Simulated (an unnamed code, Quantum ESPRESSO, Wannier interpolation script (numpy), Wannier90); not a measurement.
# FeGe: intrinsic Hall effects, part 3 of 4

How large a transverse current does the Berry curvature of FeGe drive, and how does it follow the filling?

Quantum ESPRESSO and Wannier90; PBE, plane waves, spinors with spin–orbit coupling; Wannier interpolation.

So far. Step 2 (SCF on spinors): The run ends ferromagnetic, in the typed pattern.

The database entry behind the starting cell differs from later determinations by our own check (about 0.2 % short), so it need not match the best structure at ambient conditions.

### Step 9. Sums over the zone

Level of this step: Wannier interpolation of PBE plane-wave DFT on spinors with spin-orbit coupling, PseudoDojo norm-conserving fully relativistic potentials; rigid bands, intrinsic parts; majority spin along the axis (Wannier interpolation script (numpy)).

Now the model is summed over the zone. Several meshes show the convergence; the finer ones use the symmetry of the state to skip equivalent points.

A script takes Wannier90's subspace and gauge as they are, with no iterations of its own, and reads the exact spin matrices. Pairs of states closer than 0.02 eV are damped in the spin and orbital sums (the key broadening serves the optics alone). Meshes are rounded to multiples of the Wannier mesh, and the results are averaged over the point group, which imposes its zeros and equalities. The key l_leaves_out drops the listed p shells from the orbital operator. Vectors are given as (σ_yz, σ_zx, σ_xy). The axis is that of the majority spin, which the programs print as a positive magnetization (up less down electrons); the magnetic moment of electrons points against their spin, so papers that count along it give the other sign.

The input, berry.in:

```
seed = w
model = wannier90
reduce_mesh = true
fermi_energy = 17.71599
temperature = 300
threads = 8
electrons = 48
moments = 0.745 0.745 0.745  0.728 0.758 0.742  0.742 0.728 0.758  0.758 0.742 0.728  -0.037 -0.037 -0.037  -0.037 -0.037 -0.037  -0.037 -0.037 -0.037  -0.037 -0.037 -0.037
meshes = 12 12 12  27 27 27  39 39 39
outer_window = 4.14 55.88
frozen_window = 4.14 19.72
l_leaves_out = 2 5 8 11  # p shells of the metals
broadening = 0.2
plane = -0.5 -0.5 -0.0  1 0 0  0 1 0
plane_points = 61
node_window = 0.2
node_mesh = 10
```

Started as:

```console
> python berry.py berry.in
```

Log:

```text
Wannier interpolation of Berry-phase quantities

 bands 210, functions 104, k-points 27 (3 3 3), neighbours 6
 states in the outer window: 198 to 208; frozen: 57 to 59
 subspace: Omega_I = 71.6404 A^2 [...]; least singular value of the projections 3.26e-01; [...]; share on the trial orbitals 0.9655
 total spread 127.8716 A^2
   n      centre (A)                     spread (A^2)
   1    0.6278    0.6279    0.6278     1.8621
   2    0.6277    0.6277    0.6277     1.8576
   3    0.5997    0.6344    0.7181     1.8698
   4    0.5989    0.6343    0.7224     1.8811
   5    0.7188    0.6004    0.6342     1.8695
   6    0.7217    0.5982    0.6345     1.8814
[...]
sums are averaged over 3 operations of the point group (0 with time reversal)
 Fermi level of the model for 48 electrons at 300 K: 17.7200 eV (+4 meV from the typed one)
 model ready after 24 s

 anomalous Hall conductivity at the Fermi level (S/cm)
   mesh            T = 0: yz          zx          xy    |  T: yz          zx          xy       seconds   points summed
   12   12   12         14.4        14.4        14.4  |       -43.4       -43.4       -43.4       8.8      1728
   27   27   27        -47.8       -47.8       -47.8  |       -18.3       -18.3       -18.3      32.9      6723
   39   39   39        -30.3       -30.3       -30.3  |       -21.2       -21.2       -21.2      99.8     20007
 mesh 12 12 12: spin Hall z:xy x:yz y:zx      80.7      80.7      80.7; orbital    1245.6    1245.6    1245.6; Nernst   0.453   0.453   0.453
 mesh 27 27 27: spin Hall z:xy x:yz y:zx     104.1     104.1     104.1; orbital    1264.7    1264.7    1264.7; Nernst   0.506   0.506   0.506
 mesh 39 39 39: spin Hall z:xy x:yz y:zx     105.5     105.5     105.5; orbital    1264.2    1264.2    1264.2; Nernst   0.429   0.429   0.429
 largest part removed by the averaging on the shifted mesh 12 12 12 (noise of model and mesh): ahc 30, shc 56, ohc 22

 at the Fermi level, T = 300 K: states below 48.000, density of states 7.583 /eV a cell
 anomalous Nernst conductivity yz zx xy (A/(m K)):     0.429     0.429     0.429
 plasma energies xx yy zz (eV):    2.297    2.297    2.297
 spin moment of the model (muB):    2.688    2.688    2.688
 orbital moment about the atoms (muB):   0.1259   0.1259   0.1259
 spin Hall conductivity ((hbar/e) S/cm); rows current, columns field
   x        -0.7      -45.7       -5.3
           -10.8       -0.5      105.5
           -40.9        0.0       -3.3
   y        -3.3      -40.9        0.0
            -5.3       -0.7      -45.7
           105.5      -10.8       -0.5
   z        -0.5      105.5      -10.8
             0.0       -3.3      -40.9
           -45.7       -5.3       -0.7
 orbital (atom-centred) Hall conductivity ((hbar/e) S/cm); rows current, columns field
   x        10.4       -4.6      -12.3
            19.4       -3.1     1264.2
             1.1    -1342.7       -1.3
   y        -1.3        1.1    -1342.7
           -12.3       10.4       -4.6
          1264.2       19.4       -3.1
   z        -3.1     1264.2       19.4
         -1342.7       -1.3        1.1
            -4.6      -12.3       10.4
 Berry curvature dipole D_ab:   0.0203  -0.0039   0.0334   0.0334   0.0203  -0.0039  -0.0039   0.0334   0.0203

[...]
curvature map on 61 x 61 points: largest |Omega| x y z (A^2)     1154.4     1486.6      994.0

 touching points of neighbouring bands within 0.2 eV: 40 found (59 s; the search isn't exhaustive)
    k (fractional)              lower band  E-EF (eV)  Chern number
  -0.2869  -0.2869  -0.2869       48      -0.040       +1
  -0.4856   0.0105   0.0190       47       0.066 line or unresolved
   0.0105   0.0190  -0.4856       47       0.066 line or unresolved
   0.0190  -0.4856   0.0105       47       0.066 line or unresolved
  -0.1814  -0.1814  -0.1814       49       0.122       -1
   0.4536   0.4572   0.0059       50       0.102 line or unresolved
   0.0059   0.4536   0.4572       50       0.102 line or unresolved
   0.4572   0.0059   0.4536       50       0.102 line or unresolved
   0.0154   0.1068   0.0104       47       0.080       -1
   0.0104   0.0154   0.1068       47       0.080       -1
   0.1068   0.0104   0.0154       47       0.080       -1
   0.4527   0.4527   0.4527       50      -0.137 line or unresolved
   0.2230   0.2230   0.2230       49       0.043 line or unresolved
   0.0094   0.0094   0.0094       48       0.164       +2
   0.3108   0.3032   0.3061       48      -0.075 line or unresolved
   0.3032   0.3061   0.3108       48      -0.075 line or unresolved
   0.3061   0.3108   0.3032       48      -0.075 line or unresolved
   0.2261  -0.2059   0.2069       48       0.059       -1
   0.2069   0.2261  -0.2059       48       0.059       -1
  -0.2059   0.2069   0.2261       48       0.059       -1
  -0.3564   0.1790   0.4855       49       0.086 line or unresolved
   0.1790   0.4855  -0.3564       49       0.086 line or unresolved
   0.4855  -0.3564   0.1790       49       0.086 line or unresolved
  -0.3820   0.1561  -0.4945       50       0.091 line or unresolved
  -0.4945  -0.3820   0.1561       50       0.091 line or unresolved
   0.1561  -0.4945  -0.3820       50       0.091 line or unresolved
   0.4798  -0.0504  -0.3918       49       0.124 line or unresolved
  -0.3918   0.4798  -0.0504       49       0.124 line or unresolved
  -0.0504  -0.3918   0.4798       49       0.124 line or unresolved
   0.3128  -0.3250  -0.2795       48      -0.064 line or unresolved
  -0.3250  -0.2795   0.3128       48      -0.064 line or unresolved
  -0.2795   0.3128  -0.3250       48      -0.064 line or unresolved
   0.3772  -0.2282  -0.4602       50       0.047 line or unresolved
  -0.4602   0.3772  -0.2282       50       0.047 line or unresolved
  -0.2282  -0.4602   0.3772       50       0.047 line or unresolved
  -0.3127   0.2891   0.3547       48      -0.084 line or unresolved
   0.2891   0.3547  -0.3127       48      -0.084 line or unresolved
   0.3547  -0.3127   0.2891       48      -0.084 line or unresolved
  -0.4397   0.0468  -0.4760       50       0.096 line or unresolved
  -0.4760  -0.4397   0.0468       50       0.096 line or unresolved

 done after 274 s
```

Elapsed: 4.6 min, on 8 threads of Arm Neoverse V2, shared host; peak memory 1.3 GiB; 22 min of CPU time.

The model follows the run's bands within 1.5 eV of the Fermi energy to 15 meV r.m.s. and 147 meV at worst, inside the 50 and 400 meV that were set as limits.

On the meshes from coarse to fine the Hall conductivity along the spin axis at 300 K reads -75, -32 and -37 S/cm. The last step changes it by about 13 %, so the sum is not converged.

T = 300 K, mesh [39, 39, 39]. Anomalous Hall conductivity, yz = zx = xy against shift of the Fermi energy, zero at the neutral filling:

```
shift of the Fermi energy (eV)  anomalous Hall conductivity, yz = zx = xy (S/cm)
                         -1.50                                              47.1
                         -1.35                                              -141
                         -1.20                                               6.8
                         -1.05                                              18.4
                         -0.95                                              -128
                         -0.80                                              -143
                         -0.65                                              -386
                         -0.50                                              -234
                         -0.35                                              -255
                         -0.20                                              -158
                         -0.05                                              13.2
                          0.00                                             -21.2
                          0.05                                             -42.4
                          0.20                                             -10.8
                          0.35                                             -26.8
                          0.50                                             -61.8
                          0.65                                             -90.5
                          0.80                                             -80.6
                          0.95                                             -31.6
                          1.05                                             -45.4
                          1.20                                             -37.3
                          1.35                                             -27.9
                          1.50                                             -83.3
```

T = 300 K, mesh [39, 39, 39]. Table of anomalous Nernst conductivity, yz = zx = xy by shift of the Fermi energy, zero at the neutral filling:

shift of the Fermi energy (eV), anomalous Nernst conductivity, yz = zx = xy (A/(m K)) and a bar from the least value:
```
    -1.50       0.33 ##################
    -1.35       1.13 #########################
    -1.20      -1.58 
    -1.05       1.66 ##############################
    -0.95       0.02 ###############
    -0.80       0.53 ####################
    -0.65       0.50 ###################
    -0.50      -0.30 ############
    -0.35      -0.41 ###########
    -0.20      -0.96 ######
    -0.05       0.17 ################
     0.00       0.43 ###################
     0.05       0.02 ###############
     0.20       0.04 ###############
     0.35       0.26 #################
     0.50       0.08 ###############
     0.65       0.37 ##################
     0.80      -0.44 ###########
     0.95      -0.28 ############
     1.05       0.26 #################
     1.20      -0.01 ###############
     1.35       0.14 ################
     1.50       0.47 ###################
```

Bands and moments of 0 K. Anomalous Nernst conductivity, yz = zx = xy against T:

| T (K) | anomalous Nernst conductivity, yz = zx = xy (A/(m K)) |
| --- | --- |
| 50 | 0.183 |
| 100 | 0.302 |
| 150 | 0.403 |
| 200 | 0.457 |
| 300 | 0.429 |
| 400 | 0.295 |
| 500 | 0.124 |

Sign(Ω) log10(1 + |Ω|/Å²), Ω along x of the filled states over k along [1.0, 0.0, 0.0] and k along [0.0, 1.0, 0.0].

Ten even steps from '_' (-1.08) to '@' (1.09), each cell a mean:
```
++**######******==--::::++++++++++++####**==----::::::..--**
++##%%%%######**++--::::==++++++++**##****==--::::....__----
++##%%%%%%%%##**++==------++++++++**##****==--::........::==
++**##########**++--------==++++**####****==--::::::::--====
++++******##****==::::----==++++****######**==--------==++++
++++++++++++++::....::::--==++****######%%%%##++++++++++++++
++====------______....::**##****++++####%%@@@@@@%%##******++
++====::..______..::==@@@@@@%%##==..==++**%%@@@@@@@@%%####**
++####++==--::--++**--++====++++******%%--==######****++++++
++++++++****++++==****++++++++++++++++==++****++++======++++
++++********++==--**##**++++++++++++==--++****++==========++
++++********++==--++##**++++++++++++==--++****++==========++
++++++++++++++++==****++++++++++++++++++++**++++++++++++++++
++++++++++==++****##--======++++****####--====******++++++++
++++++==........--====%%@@@@%%%%**..::::++**%%%%%%%%%%####**
++======--::______..::--######******####%%@@@@@@%%####****++
++++++++++++++--..::::::--==++******######%%##**++++++++++++
++++****######**++--------==++++********##++--------====++++
++****##########**==------++++++++******++--::::::::::--====
++**##%%%%%%####**==----==++++++++******==--::::......::--==
++##%%%%%%####**++==----++++++++++++##**++----::::........--
++########******++--::::++++++++++++@@##**==----::::::..::==
```
Columns: k along [1.0, 0.0, 0.0] from -0.5 to 0.5; rows upwards: k along [0.0, 1.0, 0.0] from -0.5 to 0.5.

Touching points found near the Fermi energy:

```csv
k1,k2,k3,lower band of the model,E - EF (eV),Chern number (0: line or unresolved)
-0.2869,-0.2869,-0.2869,48,-0.04,1
-0.4856,0.0105,0.019,47,0.066,0
0.0105,0.019,-0.4856,47,0.066,0
0.019,-0.4856,0.0105,47,0.066,0
-0.1814,-0.1814,-0.1814,49,0.122,-1
0.4536,0.4572,0.0059,50,0.102,0
0.0059,0.4536,0.4572,50,0.102,0
0.4572,0.0059,0.4536,50,0.102,0
0.0154,0.1068,0.0104,47,0.08,-1
0.0104,0.0154,0.1068,47,0.08,-1
0.1068,0.0104,0.0154,47,0.08,-1
0.4527,0.4527,0.4527,50,-0.137,0
0.223,0.223,0.223,49,0.043,0
0.0094,0.0094,0.0094,48,0.164,2
0.3108,0.3032,0.3061,48,-0.075,0
0.3032,0.3061,0.3108,48,-0.075,0
0.3061,0.3108,0.3032,48,-0.075,0
0.2261,-0.2059,0.2069,48,0.059,-1
0.2069,0.2261,-0.2059,48,0.059,-1
-0.2059,0.2069,0.2261,48,0.059,-1
-0.3564,0.179,0.4855,49,0.086,0
0.179,0.4855,-0.3564,49,0.086,0
0.4855,-0.3564,0.179,49,0.086,0
-0.382,0.1561,-0.4945,50,0.091,0
-0.4945,-0.382,0.1561,50,0.091,0
0.1561,-0.4945,-0.382,50,0.091,0
0.4798,-0.0504,-0.3918,49,0.124,0
-0.3918,0.4798,-0.0504,49,0.124,0
-0.0504,-0.3918,0.4798,49,0.124,0
0.3128,-0.325,-0.2795,48,-0.064,0
-0.325,-0.2795,0.3128,48,-0.064,0
-0.2795,0.3128,-0.325,48,-0.064,0
0.3772,-0.2282,-0.4602,50,0.047,0
-0.4602,0.3772,-0.2282,50,0.047,0
-0.2282,-0.4602,0.3772,50,0.047,0
-0.3127,0.2891,0.3547,48,-0.084,0
0.2891,0.3547,-0.3127,48,-0.084,0
0.3547,-0.3127,0.2891,48,-0.084,0
-0.4397,0.0468,-0.476,50,0.096,0
-0.476,-0.4397,0.0468,50,0.096,0
```

(Part 3 of 4 ends here.)

[Logs and program files are shortened in this print: banners, set-up blocks, solver, clock and traceback lines can be left out without a mark of their own.]

[Logs are printed without paths, hosts, clocks, repeated set-up lines and the standing remarks that a program may print on its own settings, such as how far it seeks lower states.]

[Hosts, paths, dates, database ids (printed as entryN), source tags and the programs' standing remarks are cut or masked in the printed files.]

[Where a cell is said to come from a database of computed structures, the database is the Materials Project.]

[Lattice constants of own cells that a recipe calls measured were typed without a cited source.]

[This study's Quantum ESPRESSO runs used version 7.5.]
